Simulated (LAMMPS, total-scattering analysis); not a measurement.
# Assigning the peaks of a pair distribution function

The sample: 19SiO2-75P2O5-1Li2O-4Al2O3-1Cr2O3 (mol %) (Si 3.1, P 24.5, Li 0.3, Al 1.3, Cr 0.3, O 70.3 atom %) at 300 K, zero pressure, ρ₀ = 0.0748 Å⁻³. The data come from classical molecular dynamics (LAMMPS) with the Morse and Coulomb pair potential with partial charges (Pedone, Malavasi, Menziani, Cormack and Segre, J. Phys. Chem. B 110, 11780 (2006)). The average runs over 8.0 ps of 603 atoms. It is rigid on the time of the run, a glass quenched from the melt; how it was made: 603 atoms placed at random at 2.4 g/cm^3, melted at 3500 K for 8 ps, cooled at 100 K/ps.

S(Q) is the Faber–Ziman total, Σ ci cj fi fj (Sij − 1)/⟨f⟩² + 1. Below 4 Å⁻¹ the partials are summed on the cell's own reciprocal vectors (from 0.31 Å⁻¹) and folded with a Gaussian of σ = 0.07 Å⁻¹; above it they are transforms of g(r) out to 10.0 Å, tapered over the last 40 %. X-rays take neutral-atom form factors, neutrons coherent lengths (Si 4.15071, P 5.13, Li -1.93, Al 3.449, Cr 3.635, O 5.8037 fm). Absorption by Li is ignored. G(r) = 4πrρ₀[g(r) − 1] carries the resolution of a Lorch-windowed transform up to 18 Å⁻¹. The patterns are simulated, not measured. The potential has fixed partial charges and no three-body term, so angles and changes of cation coordination with composition are its weak points, and some glasses come out too dense.

X-ray, Q (Å⁻¹) and value: 0.6 0.07, 0.9 0.19, 1.2 0.45, 1.5 1.26, 1.8 1.64, 2.1 1.16, 2.4 0.59, 2.7 0.42, 3.0 0.48, 3.3 0.64, 3.6 0.72, 3.9 0.90, 4.2 1.07, 4.5 1.21, 4.8 1.30, 5.1 1.39, 5.4 1.28, 5.7 1.07, 6.0 0.98, 6.3 0.95, 6.6 0.91, 6.9 0.84, 7.2 0.71, 7.5 0.69, 7.8 0.86, 8.1 1.08, 8.4 1.22, 8.7 1.25, 9.0 1.14, 9.3 1.05, 9.6 1.01, 9.9 0.99, 10.2 1.01, 10.5 1.01, 10.8 0.97, 11.1 0.90, 11.4 0.85, 11.7 0.87, 12.0 0.94

neutron, Q (Å⁻¹) and value: 0.6 0.17, 0.9 0.26, 1.2 0.42, 1.5 1.03, 1.8 1.29, 2.1 0.86, 2.4 0.44, 2.7 0.64, 3.0 0.99, 3.3 0.86, 3.6 0.82, 3.9 0.86, 4.2 0.88, 4.5 0.93, 4.8 1.07, 5.1 1.33, 5.4 1.47, 5.7 1.30, 6.0 1.04, 6.3 0.87, 6.6 0.78, 6.9 0.74, 7.2 0.74, 7.5 0.79, 7.8 0.97, 8.1 1.14, 8.4 1.19, 8.7 1.17, 9.0 1.09, 9.3 1.01, 9.6 0.98, 9.9 0.98, 10.2 1.01, 10.5 1.02, 10.8 1.00, 11.1 0.95, 11.4 0.90, 11.7 0.89, 12.0 0.92

G(r):

```
r (Å)  X-ray  neutron
  1.0  -0.90    -0.89
  1.1  -1.12    -1.07
  1.2  -1.31    -1.22
  1.3  -0.61    -0.67
  1.4   1.46     0.95
  1.5   3.49     2.54
  1.6   3.52     2.53
  1.7   1.62     0.96
  1.8  -0.46    -0.77
  1.9  -1.39    -1.61
  2.0  -1.47    -1.79
  2.1  -1.53    -1.88
  2.2  -1.49    -1.51
  2.3  -1.06    -0.31
  2.4  -0.46     1.17
  2.5  -0.29     1.79
  2.6  -0.78     1.07
  2.7  -1.46    -0.18
  2.8  -1.65    -1.00
  2.9  -1.05    -1.11
  3.0   0.05    -0.83
  3.1   0.76    -0.65
  3.2   0.50    -0.70
  3.3  -0.33    -0.81
  3.4  -0.91    -0.76
  3.5  -0.85    -0.50
  3.6  -0.31    -0.09
  3.7   0.31     0.31
  3.8   0.78     0.57
  3.9   1.05     0.67
  4.0   1.06     0.59
  4.1   0.84     0.40
  4.2   0.51     0.17
  4.3   0.24     0.03
  4.4   0.12     0.06
  4.5   0.13     0.23
  4.6   0.22     0.46
  4.7   0.30     0.66
  4.8   0.33     0.75
  4.9   0.29     0.69
  5.0   0.18     0.50
  5.1   0.02     0.23
  5.2  -0.10    -0.03
  5.3  -0.14    -0.22
  5.4  -0.14    -0.33
  5.5  -0.18    -0.40
  5.6  -0.26    -0.43
  5.7  -0.31    -0.44
  5.8  -0.27    -0.39
  5.9  -0.18    -0.32
  6.0  -0.13    -0.26
```

Q: Assign the low-r maxima. Which coordination numbers can be read off, and what are they?

Each pair enters with the weight ci cj fi fj (2 − δij)/⟨f⟩², taking f = Z for X-rays at Q = 0: O–O 0.32 / 0.55; P–O 0.41 / 0.34; P–P 0.14 / 0.05; Si–O 0.05 / 0.03; Si–P 0.03 / 0.01; Al–O 0.02 / 0.01; P–Al 0.01 / 0.00; Cr–O 0.01 / 0.00 (X-ray / neutron).

| radiation | maximum (Å) | G (Å⁻²) | pairs that make it (share of the curvature of G, each pair at the same resolution) |
| --- | --- | --- | --- |
| X-ray | 1.55 | 3.84 | P–O 94 % |
| X-ray | 2.47 | -0.27 | O–O 89 % |
| X-ray | 3.12 | 0.79 | P–P 71 %, Si–P 20 % |
| X-ray | 3.95 | 1.09 | P–O 68 %, P–P 17 % |
| neutron | 1.55 | 2.80 | P–O 94 % |
| neutron | 2.49 | 1.79 | O–O 99 % |
| neutron | 3.90 | 0.67 | P–O 84 % |

The first shell (P–O, 1.54 Å) shares its range with Si–O (1.63 Å) and Al–O (1.75 Å), so its area is a weighted sum. The maxima can be assigned, but 2 totals can't separate 21 partials, so the counts below come from the model itself.

From the coordinates:

```csv
pair,first peak (Å),g there,first minimum (Å),g there,neighbours
P–O,1.54,19.7,1.96,0.05,"4.1 O per P, 1.4 P per O"
Si–O,1.63,14.0,2.08,0.11,"4.1 O per Si, 0.2 Si per O"
Al–O,1.75,11.5,2.24,0.08,"4.2 O per Al, 0.1 Al per O"
O–O,2.48,4.7,3.60,0.66,9.3
P–P,3.09,6.9,3.58,0.04,2.7
Si–P,3.15,8.0,3.64,0.13,"3.4 P per Si, 0.4 Si per P"
P–Al,3.18,7.9,3.86,0.05,"0.2 Al per P, 4.2 P per Al"
```

Bonded neighbours (only these pairs count: cutoffs Si–O 2.08 Å, P–O 1.96 Å, Al–O 2.24 Å): Si: 4 93 %, 5 6.6 %; P: 4 87 %, 5 11 %, 6 2.0 %; Al: 4 75 %, 5 25 %; O: 1 29 %, 2 71 %. Bridging oxygens per network former of four or fewer bonds: Si: Q3 5.6 %, Q4 94 %; P: Q1 1.4 %, Q2 16 %, Q3 53 %, Q4 30 %; Al: Q4 100 %. Oxygen by network formers bound (Si, B, P, Ge and Al count): one 29 %, two 71 %. O–Si–O peak at 104°, O–P–O peak at 110° and O–Al–O peak at 110°. These counts come from 4 frames.

Unlike atoms are nearest: the pair functions peak at 1.54 Å (P–O) and 2.48 Å (O–O). The ratio of these peaks, 1.61 (±0.04), compares with 1.73 for a triangle, 1.63 for a tetrahedron and 1.41 for an octahedron, and P has 4.1 anions. The weights that differ most between the probes (X-ray, neutron): O–O 0.32 and 0.55, P–P 0.14 and 0.05 and P–O 0.41 and 0.34. At 2.95 Å⁻¹ neutrons show a peak (1.01) where X-rays give 0.46: term by term, w(S − 1) with f = Z as a rough X-ray weight: O–O +0.93 against +0.54, P–O -0.91 against -1.11 and P–P +0.07 against +0.19 (neutron against X-ray).

The run (LAMMPS, dynamics of 27616 steps in all, Li2Al8Cr2Si19P148O424, 603 atoms) took 92 s on 1 thread of Arm Neoverse V2, shared host.

[Logs are printed without paths, hosts, clocks, repeated set-up lines and the standing remarks that a program may print on its own settings, such as how far it seeks lower states.]
